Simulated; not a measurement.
# H_N (+3) in a 54-atom cell of GaN (F-43m), part 2 of 2

How does the lattice of GaN (F-43m) respond to H_N at charge +3, and which states lie at the filling edge? The model is a cell of 54 host atoms with 1 N taken out and 1 H put in.

Plane-wave PAW DFT, r2SCAN; relaxation and single points of a defect supercell at fixed charge in a uniform background.

So far: Starting point; Relaxation, r2SCAN.

### 3. Single point on the relaxed structure

Level of this step: plane-wave PAW DFT, r2SCAN; single point of a charged defect supercell on the structure relaxed with r2SCAN; PAW set soft_1.

This run also reports how far each state near the gap is spread, and the spin density at the nuclei.

Contents of qp3_M1.point/input.yaml:

```yaml
crystal:
  checkpoint: "../qp3_M1.relax.run"
  host: checkpoint
total_charge: 3
basis:
  ecutwfc: 500
  xc_grid: 2
hamiltonian:
  xc: r2scan
  pseudopotentials: { kind: paw, paw: { folder: soft_1 } }
kpoints:
  mp_grid: { grid: [2, 2, 2], shift: [0.5, 0.5, 0.5] }
magnetization:
  spin_polarized: true
  initial_magnetization: 1
  spin_locking: { lock_magnetization: hard }
scf:
  occupations: { method: fixed }
  max_iter: 80
output:
  forces: true
  eigenvalues: true
  charged_corrections:
    epsilon: 6.0
    static_epsilon: 10.56
    defect_position: [0.416667, 0.416667, 0.416667]
  eigenstates: { localisation: true }
  populations: true
  efg: {}
checkpoint:
  read: "../qp3_M1.relax.run"
  write: "../qp3_M1.point.run"
  compress: false
  write_wavefunctions: false
  write_every: 100000
```

The run is started by

```console
dft run input.yaml --threads 4 --pin off --max-ram 15073MiB --backend cpu --events-out ev --progress --plain --runs-dir out
```

Numbers of over 12 decimals in the logs are rounded to 6 here.

Output:

```text
[...]
crystal.checkpoint: the structure is that of <dir>, a `relax` run, at its step 4: its result, under r2scan at a charge of 3 e; 54 atoms read, 0 with a starting moment; crystal.structure_sha256 for this input is
[...]
Crystal: 54 atoms, lattice volume = 614.353 Å³
Basis set: ecut = 500 eV, 15593 PW (Γ), exchange–correlation on 144×144×144 points (8 copies of the dense FFT grid, shifted against one another)
Bands: 294, of which v1, the nominal top of the filled ones, is band 240 counted from 1 (239 counted from 0)
Symmetry: 1 space group operations
[...]
k-points: 4 of 8 (time reversal used)
[...]
Stability of the state it starts from, as read at its close in the collinear treatment: not read, because the mixer in use, unlike msr1, does not test its closes by its own steps (another_mixer); its run was given moments
Starting moments: Σ|m| = 1 μB on 54 of 54 sites; this step starts from the density that it was given
[...]
SCF iter   1: F=—  HF=-112420.848610 eV  |F-HF|=—  |Δ(HF+E_count)|=         —  Δρ=4.48e-7 (↑4.19e-7 ↓4.48e-7)  dr2=3.23e-9  dr2_τ=1.56e-11  dr2_m=1.10e-11  M=1.000 μB ∫|m|=1.235 μB  β_m=1.20  ethr=2.13e-12  ⟨swp⟩=3.0  Hψ=5804  notcnv=0
[...]
SCF iter   2: F=-112420.848610 eV  HF=-112420.848610 eV  |F-HF|=1.27e-9  |Δ(HF+E_count)|=   1.03e-9  Δρ=3.40e-7 (↑3.32e-7 ↓3.40e-7)  dr2=2.05e-9  dr2_τ=8.40e-12  dr2_m=6.00e-13  M=1.000 μB ∫|m|=1.235 μB  ethr=1.00e-12  ⟨swp⟩=2.0  Hψ=2851  notcnv=0
SCF 1 converged in 2 iterations: F = -112420.848610 eV  dr2 = 2.05e-9
[...]
this state was not tested for a lower state beside it, because the mixer in use, unlike msr1, does not test its closes by its own steps (another_mixer; see scf.mixing.algorithm and scf.lower_state_search)
SCF converged after 2 iterations
Magnetization: 1.0000 μB (240.0000 up, 239.0000 down)
Absolute magnetization: 1.2360 μB (∫|ρ↑−ρ↓|, with the PAW one-centre terms)
[...]
Per-site moments (μB) at R_I (Å): [(0.00207458, 0.802379), (0.033396, 0.802585), (0.000661089, 0.801159), [... 51 left out ...]
Free energy (F): -112420.848610 eV
[...]
Internal energy: -112420.848610 eV  (E = F + TS)
E sigma→0 (E₀):  -112420.848610 eV
Fermi energy:    9.208830 (↑ 9.114283, ↓ 9.208830) eV
[...]
--- Forces (eV/Å), atoms counted from 1 ---
  atom   1  Ga     0.00356916     0.01201984     0.00265365
  atom   2  N     -0.00269981    -0.00166082    -0.00347758
  [... 7 atoms left out ...]
  atom  10  N     -0.00458329     0.00243655    -0.00172982
  [... 11 atoms left out ...]
  atom  22  N      0.00214209    -0.00152678    -0.00494331
  [... 1 atom left out ...]
  atom  24  N      0.00045000    -0.00298588    -0.00713964
  [... 1 atom left out ...]
  atom  26  N     -0.00608767    -0.00285877    -0.00489117
  atom  27  Ga     0.00434135    -0.00230658     0.00679548
  atom  28  H      0.00073966     0.01019175     0.00523194
  atom  29  Ga     0.00779775     0.00345894    -0.01429667
  [... 3 atoms left out ...]
  atom  33  Ga    -0.00365422    -0.00011494    -0.00390009
  [... 6 atoms left out ...]
  atom  40  N      0.00415496    -0.00380284     0.00090924
  [... 4 atoms left out ...]
  atom  45  Ga    -0.00482036     0.00215623    -0.00404570
  [... 9 atoms left out ...]
  max |Σ_I F_I| component: 3.59e-3 eV/Å
--- PAW observables at the nuclei: V_zz in 10²¹ V/m², potentials from the cell's mean, atoms counted from 1 ---
  [... 18 lines on atoms farther from the defect left out ...]
  atom  10  N  V_zz =    +0.993953   η = 0.2530   by run symmetry: allowed
            electrostatic potential = -517.441366 V   contact ρ = 1412.516175 e/Å³   contact ρ_s (e/Å³): all electrons +0.014975, valence +0.048832
  [... 22 lines on atoms farther from the defect left out ...]
  atom  22  N  V_zz =    +1.020767   η = 0.2712   by run symmetry: allowed
[...]
atom  24  N  V_zz =    +1.167343   η = 0.8775   by run symmetry: allowed
[...]
atom  26  N  V_zz =    +1.123741   η = 0.5106   by run symmetry: allowed
[...]
atom  27  Ga V_zz =   +20.654365   η = 0.0069   by run symmetry: allowed
[...]
atom  28  H  V_zz =    +0.028862   η = 0.6790   by run symmetry: allowed
[...]
atom  29  Ga V_zz =   +21.478638   η = 0.0095   by run symmetry: allowed
[...]
atom  33  Ga V_zz =   +21.436790   η = 0.0112   by run symmetry: allowed
[...]
atom  40  N  V_zz =    +1.124966   η = 0.9591   by run symmetry: allowed
[...]
atom  45  Ga V_zz =   +21.818711   η = 0.0116   by run symmetry: allowed
[...]
--- Charged-cell corrections in eV (Makov–Payne, q = +3.000 e, ε = 6.000 of the electrons, 10.560 with the ions) ---
[...]
E_corr1          = +3.669272  (monopole, q²α_M/2εL)
  F Makov-Payne    = n/a  (the rows are of the electrons' constant alone; dft place-levels tells what screens the charge)
[...]
--- Band table (eV; the first three rows and the last of 8) ---
[...]
[... further k-points left out ...]
--- Löwdin populations: 54 sites ---
  site symbol       q [e]    m [muB]
     0     Ga     12.1218    -0.0098
     1      N      5.7642     0.0445
  [... 7 atoms left out ...]
     9      N      5.7620     0.0301
  [... 11 atoms left out ...]
    21      N      5.7620     0.0296
  [... 1 atom left out ...]
    23      N      5.7634     0.0241
  [... 1 atom left out ...]
    25      N      5.7636     0.0239
    26     Ga     12.1486    -0.0026
    27      H      1.1383    -0.0005
    28     Ga     12.1429    -0.0013
  [... 3 atoms left out ...]
    32     Ga     12.1431    -0.0023
  [... 6 atoms left out ...]
    39      N      5.7623     0.0283
  [... 4 atoms left out ...]
    44     Ga     12.1403    -0.0024
  [... 9 atoms left out ...]
  spilling = 0.001559 (of n_electrons = 479.000000)
```

The job ended after 1.8 min (4 threads of Arm Neoverse V1, shared host; peak memory 4.7 GiB).

States next to the filling edge at the first k-point, on the run's own zero (eigenstates.tsv). The participation number counts the atoms that a state is spread over, of 54; bands count from 0.

```
spin  band  energy (eV)  occupation  participation  largest share on  share
down   233        8.547        1.00           25.2               N52   0.09
down   234        8.554        1.00           30.0               N54   0.06
down   235        8.562        1.00           31.6               N18   0.05
down   236        8.743        1.00           33.3               N18   0.05
down   237        8.763        1.00           33.1               N50   0.05
down   238        9.209        1.00           28.2                N6   0.06
down   239        9.232        0.00           27.9               N52   0.06
down   240       12.073        0.00           38.3              Ga27   0.08
down   241       12.779        0.00           19.2              Ga27   0.14
down   242       13.021        0.00           10.0               H28   0.18
down   243       13.029        0.00            9.9              Ga45   0.20
  up   234        8.469        1.00           32.6                N6   0.05
  up   235        8.522        1.00           30.4               N54   0.06
  up   236        8.647        1.00           33.7               N50   0.05
  up   237        8.662        1.00           33.7               N18   0.04
  up   238        9.093        1.00           29.0               N52   0.05
  up   239        9.114        1.00           28.7                N6   0.05
  up   240       12.051        0.00           39.0              Ga27   0.08
  up   241       12.765        0.00           18.9              Ga27   0.15
  up   242       13.005        0.00           10.0               H28   0.18
  up   243       13.013        0.00            9.9              Ga45   0.20
  up   244       14.030        0.00           43.6              Ga45   0.06
```

Valence electrons by atom (Löwdin), nearest atoms first, with the excess over far atoms of the same element, which can also hold differences between inequivalent host sites (the log counts sites from 0):

```
atom  distance from the centre (Å)  electrons  excess
 H28                          0.02      1.138       -
Ga27                          2.12     12.149   0.028
Ga29                          2.14     12.143   0.022
Ga33                          2.15     12.143   0.022
Ga45                          2.15     12.140   0.020
 N22                          3.17      5.762   0.000
 N26                          3.17      5.764   0.001
 N10                          3.17      5.762   0.000
```

The largest moments in the atoms' spheres: N18 0.06, N14 0.06, N38 0.05, N42 0.05, N6 0.05, N50 0.05 μB.

Contact couplings A = (2/3) μ0 ge μB gN μN ρs / (2S h), for each element's most abundant magnetic isotope:

```
atom  isotope  distance from the centre (Å)  contact spin density (e/Å³)  A (MHz)
 Ga5     69Ga                          5.84                       -0.433    -69.0
 Ga1     69Ga                          5.84                       -0.429    -68.4
Ga13     69Ga                          5.84                       -0.428    -68.2
Ga37     69Ga                          5.84                       -0.426    -68.0
Ga53     69Ga                          5.84                       -0.378    -60.3
Ga15     69Ga                          3.74                       -0.321    -51.1
Ga39     69Ga                          3.74                       -0.320    -51.0
Ga51     69Ga                          3.75                       -0.318    -50.6
Ga11     69Ga                          3.74                       -0.290    -46.3
Ga43     69Ga                          3.74                       -0.289    -46.1
```

From the caveats of place-levels on the r2SCAN run of this state at a 2×2×2 shifted mesh, each cut to its opening words:

- charge +3 (1 μB): it parts from the run at its places by a charge that spreads by about 2.2 Å along one vector (1.3 Å or more is wide), by its potential at epsilon 6, taken for [...]
- charge +3 (1 μB): a band-filling correction moves a carrier to the host's band edge, which changes its energy by -0.940 eV
- charge +3 (1 μB): its alignment with the host at atomic sites is doubtful: the mean over the far sites moves by -0.1412 eV from their farther parts to their nearer, more than [...]
- charge +3 (1 μB): filled levels lie above empty ones at the fixed electron count
- charge +3 (1 μB): flagged: stability check not made

### 4. Summary of results

| Item | Value |
| --- | --- |
| charge | +3 |
| total moment | 1.00 μB, locked in the input |
| energy gained in the first finished relaxation of this state as set up | 2.39 eV, from the randomly displaced start |
| largest displacement from the ideal sites | 0.20 Å |
| neighbours of H28 | Ga 2.10, Ga 2.14, Ga 2.14, Ga 2.17, N 3.15, N 3.16, N 3.16, N 3.16, N 3.17, N 3.17, N 3.18, N 3.19, N 3.19, N 3.19 Å |
| move of H28 off its site | 0.03 Å |
| states at the filling edge | highest filled above lowest empty |
| largest moment in an atom's sphere | 0.06 μB on N18; 5 others come within a tenth of that |

In words: At charge +3 the cell relaxes by 2.39 eV from its start (a figure that depends in part on that start) in its first finished relaxation; after the last one (r2SCAN) atoms stand up to 0.20 Å from the ideal sites. place-levels (r2SCAN) holds charge +3 at 1 μB, and puts (+3/+2) at -0.01 eV (with band filling) above the valence top, with a gap of 2.17 eV. The energy fell by 2.394 eV from the randomly displaced start; against the sites as typed, Ga45 ends farthest off, by 0.20 Å, once the mean shift is taken out. Against a neutral run at the same places, place-levels reads the difference in charge as wide (2.20 Å where it is widest against the cell, wide from 1.35 Å); the carrier so read can be that of either run. Under r2SCAN at a 2×2×2 shifted mesh, the highest filled level lies above the lowest empty one, over k-points or spin channels, which fixed occupations don't describe. Under r2SCAN at a 2×2×2 shifted mesh, the place-levels run that reads this state adds a band-filling term of -0.94 eV, which it does where it finds carriers beyond a band edge of the host. Under r2SCAN the spin or a carrier reads as spread out; as far as it is, those hyperfine couplings shrink as the cell grows and aren't those of a centre alone. Limits: r2SCAN makes the gap too small and tends to spread out bound carriers.

[Logs are printed without paths, hosts, clocks, repeated set-up lines and the standing remarks that a program may print on its own settings, such as how far it seeks lower states.]

[Hosts, paths, dates, database ids (printed as entryN), source tags and the programs' standing remarks are cut or masked in the printed files.]

[A defect's name tells the site on which it was built; relaxed atoms can leave that site.]

[For some hosts the program warned that the k-mesh of the response run may be too coarse for force constants and the static dielectric constant; such warnings are not shown here.]
